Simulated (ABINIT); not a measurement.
# KMgF3 (Pm-3m): one start, several treatments of the self-energy, part 3 of 3

Aim: compare treatments of exchange, screening and correlation for the gap of KMgF3 (Pm-3m).

ABINIT 10.8.3.22 (patched build); PBE and many-body steps on it, plane waves. Known limits of the many-body steps: not at the basis limit; coarse k mesh.

So far. Step 10 (One-shot Hartree-Fock): Against G0W0 in ABINIT (2×2×2 mesh, 67 bands, screening to 122.5 eV, Godby-Needs plasmon pole), the gap moves by +8.316 eV. Step 12 (G0W0, contour deformation): Against G0W0 in ABINIT (2×2×2 mesh, 67 bands, screening to 122.5 eV, Godby-Needs plasmon pole), the gap moves by −0.021 eV.

### 13. Screening, 2×2×2 mesh, 67 bands, screening to 122.5 eV

This step: RPA screening on PBE, plane waves, norm-conserving pseudopotentials.

Contents of run.abi:

```
acell 3*1.0 Angstrom
rprim 
  3.985900000000 0.000000000000 0.000000000000
  0.000000000000 3.985900000000 0.000000000000
  0.000000000000 0.000000000000 3.985900000000
ntypat 3
znucl 19 12 9
natom 5
typat 1 2 3 3 3
xred 
  0.500000000000 0.500000000000 0.500000000000
  0.000000000000 0.000000000000 0.000000000000
  0.500000000000 0.000000000000 0.000000000000
  0.000000000000 0.500000000000 0.000000000000
  0.000000000000 0.000000000000 0.500000000000
pp_dirpath "pseudos"
pseudos "K.upf, Mg.upf, F.upf"
ecut 38
ngkpt 2 2 2
nshiftk 1
shiftk 0 0 0
kptopt 1
chksymbreak 0
istwfk *1
occopt 1
irdwfk 1
optdriver 3
nband 67
ecuteps 4.5
inclvkb 2
awtr 1
symchi 1
gwcalctyp 1
nfreqre 0
nfreqim 16
indata_prefix "in"
outdata_prefix "out"
tmpdata_prefix "tmp"
```

Started as:

```sh
$ abinit run.abi > log
```

Numbers of over 12 decimals in the logs are rounded to 6 here.

The log of the run:

```text
.Version 10.8.3.22 of ABINIT. v10.8.2 released Aug 2026.

 Symmetries : space group Pm -3 m (#221); Bravais cP (primitive cubic)
[... echo of the input left out ...]
== DATASET  1 ==================================================================
-   mpi_nproc: 1, omp_nthreads: -1 (-1 if OMP is not activated)

--- !DatasetInfo
iteration_state: {dtset: 1, }
dimensions: {natom: 5, nkpt: 4, mband: 67, nsppol: 1, nspinor: 1, nspden: 1, mpw: 4801, }
cutoff_energies: {ecut:  38.0, pawecutdg:  -1.0, }
[...]
No. of calculated frequencies >  15, stop printing
 For q-point:  0.000010 0.000020 0.000030
  dielectric constant =   2.0219
  dielectric constant without local fields =   2.1606

  Average fulfillment of the sum rule on Im[epsilon] for q-point    1 :     33.88  [%]
[... wings left out ...]
  q-point number  2        q = ( 0.500000, 0.000000, 0.000000) [r.l.u.]
--------------------------------------------------------------------------------
[... chi0 elements left out ...]
  [... further frequencies ...]

 No. of calculated frequencies >  15, stop printing
  Average fulfillment of the sum rule on Im[epsilon] for q-point    2 :     41.64  [%]

 [... 2 further q-points ...]
```

Wall time 27 s (1 MPI rank of Arm Neoverse V1, shared host); peak memory 0.22 GiB.

Numbers from this step:

- ε∞ with local fields, on this mesh, along the program's q direction: 2.022
- the same without local fields: 2.161
- plasma frequency: 29.51 eV
- plane waves in the screening matrix: 179

### 14. G0W0, analytic continuation

This step: G0W0 on PBE, plane waves, norm-conserving pseudopotentials.

Changes to run.abi since step 13:

```diff
@@ -26,11 +26,18 @@
 irdwfk 1
-optdriver 3
+optdriver 4
 nband 67
+gwcalctyp 1
+ecutsigx 38
+symsigma 1
+nkptgw 2
+kptgw 
+  0.5000000000 0.5000000000 0.5000000000
+  0.0000000000 0.0000000000 0.0000000000
+bdgw 
+  18 23
+  18 23
 ecuteps 4.5
-inclvkb 2
-awtr 1
-symchi 1
-gwcalctyp 1
-nfreqre 0
-nfreqim 16
+irdscr 1
+nomegasi 12
+omegasimax 25 eV
 indata_prefix "in"
```

Started as:

```sh
$ abinit run.abi > log
```

The log of the run:

```text
.Version 10.8.3.22 of ABINIT. v10.8.2 released Aug 2026.

 Symmetries : space group Pm -3 m (#221); Bravais cP (primitive cubic)
[... echo of the input left out ...]
== DATASET  1 ==================================================================
-   mpi_nproc: 1, omp_nthreads: -1 (-1 if OMP is not activated)

--- !DatasetInfo
iteration_state: {dtset: 1, }
dimensions: {natom: 5, nkpt: 4, mband: 67, nsppol: 1, nspinor: 1, nspden: 1, mpw: 4801, }
cutoff_energies: {ecut:  38.0, pawecutdg:  -1.0, }
[...]
Band     E0 <VxcDFT>   SigX SigC(E0)      Z dSigC/dE  Sig(E)    E-E0       E
[...]
23   6.440 -10.106  -4.678  -2.603   0.895  -0.117  -7.604   2.503   8.943
       23   0.000   0.000   0.000  -0.002  -0.000  -0.000  -0.002  -0.002  -0.002

== END DATASET(S) ==============================================================
================================================================================

 -outvars: echo values of variables after computation  --------
           etotal      0.0000000000E+00
            nband          67
             nkpt           4
          spgroup         221
 [... the other variables as echoed above ...]

 Calculation completed.
```

Elapsed: 8.6 s, on 1 MPI rank; peak memory 0.28 GiB.

Numbers from this step:

```yaml
g0w0_gap_on_the_points_computed: 11.01 eV
starting_gap_on_the_mesh: 7.354 eV
k_of_the_valence_top: 0.5, 0.5, 0.5
k_of_the_conduction_bottom: 0, 0, 0
least_direct_g0w0_gap_on_the_computed_points: 11.37 eV
```

Against G0W0 in ABINIT (2×2×2 mesh, 67 bands, screening to 122.5 eV, Godby-Needs plasmon pole), the gap moves by −0.086 eV.

### 15. The runs together

Times are wall times on 1 MPI rank of Arm Neoverse V1, shared host, good to a factor of about two. A run's time includes the screening step that it read.

```
                                     run   mesh  bands  screening cutoff (eV)  DFT gap (eV)  gap on the mesh (eV)  direct (eV)  ε∞ used   time
          G0W0, Godby-Needs plasmon pole  2×2×2     67                  122.5         7.354                11.098       11.457     2.02   27 s
      G0W0, Hybertsen-Louie plasmon pole  2×2×2     67                  122.5         7.354                11.598       11.932     2.02   27 s
G0W0, von der Linden-Horsch plasmon pole  2×2×2     67                  122.5         7.354                11.243       11.609     2.02   23 s
          G0W0, Engel-Farid plasmon pole  2×2×2     67                  122.5         7.354                11.082       11.445     2.02   23 s
                            one-shot SEX  2×2×2     67                  122.5         7.354                 9.080        9.494     2.02   22 s
                         one-shot COHSEX  2×2×2     67                  122.5         7.354                12.318       12.687     2.02   22 s
                   one-shot Hartree-Fock  2×2×2      -                      -         7.354                19.414       19.678        -  4.1 s
               G0W0, contour deformation  2×2×2     67                  122.5         7.354                11.077       11.434     2.02   27 s
             G0W0, analytic continuation  2×2×2     67                  122.5         7.354                11.012       11.373     2.02   36 s
```

### 16. What came out

| Item | Value |
| --- | --- |
| G0W0, Godby-Needs plasmon pole | 11.098 eV |
| G0W0, Hybertsen-Louie plasmon pole | 11.598 eV |
| G0W0, von der Linden-Horsch plasmon pole | 11.243 eV |
| G0W0, Engel-Farid plasmon pole | 11.082 eV |
| one-shot SEX | 9.080 eV |
| one-shot COHSEX | 12.318 eV |
| one-shot Hartree-Fock | 19.414 eV |
| G0W0, contour deformation | 11.077 eV |
| G0W0, analytic continuation | 11.012 eV |
| known limits | not at the basis limit; coarse k mesh |

What this shows: G0W0, Hybertsen-Louie plasmon pole: +0.500 eV against G0W0, Godby-Needs plasmon pole. G0W0, von der Linden-Horsch plasmon pole: +0.145 eV against G0W0, Godby-Needs plasmon pole. G0W0, Engel-Farid plasmon pole: −0.016 eV against G0W0, Godby-Needs plasmon pole. One-shot SEX: −2.018 eV against G0W0, Godby-Needs plasmon pole. One-shot COHSEX: +1.220 eV against G0W0, Godby-Needs plasmon pole. One-shot Hartree-Fock: +8.316 eV against G0W0, Godby-Needs plasmon pole. G0W0, contour deformation: −0.021 eV against G0W0, Godby-Needs plasmon pole. G0W0, analytic continuation: −0.086 eV against G0W0, Godby-Needs plasmon pole. Bare exchange alone opens the gap to 19.41 eV; against G0W0, correlation takes back 8.32 eV. Static COHSEX lies above G0W0: it lacks the factor Z and overstates the Coulomb hole of the filled states. Bands and cutoff are finite, so the gap is not at the basis limit. The miss can reach some tenths of an eV and take either sign; the mesh is an error of its own. In the G0W0 runs levels were corrected at 2 k points alone, so a gap called «on the mesh» is the least over those, and an edge elsewhere would be missed. The 2×2×2 mesh is coarse for this cell, which bears on the long-range parts of exchange and screening. This is the ideal cubic cell; many perovskites, halides above all, are cubic only on average, and local tilts or off-centring can widen the gap.

[Paths, hosts, dates, memory and timing lines, banners, echoed tables and standing remarks are left out of the program output.]

[Logs are printed without paths, hosts, clocks, repeated set-up lines and the standing remarks that a program may print on its own settings, such as how far it seeks lower states.]

[Runs of the session that timed out or met a known fault of the program may be left out.]

[Hosts, paths, dates, database ids (printed as entryN), source tags and the programs' standing remarks are cut or masked in the printed files.]

[G0W0 gaps are taken among the corrected bands and points alone; a level outside them can change the order at an edge.]

[Where the unnamed code stands beside ABINIT at settings called matched, ABINIT's density can come from a denser mesh and the files from another edition; pairs whose starting gaps differed by over 0.03 eV were left out, so agreement reads better than it is.]
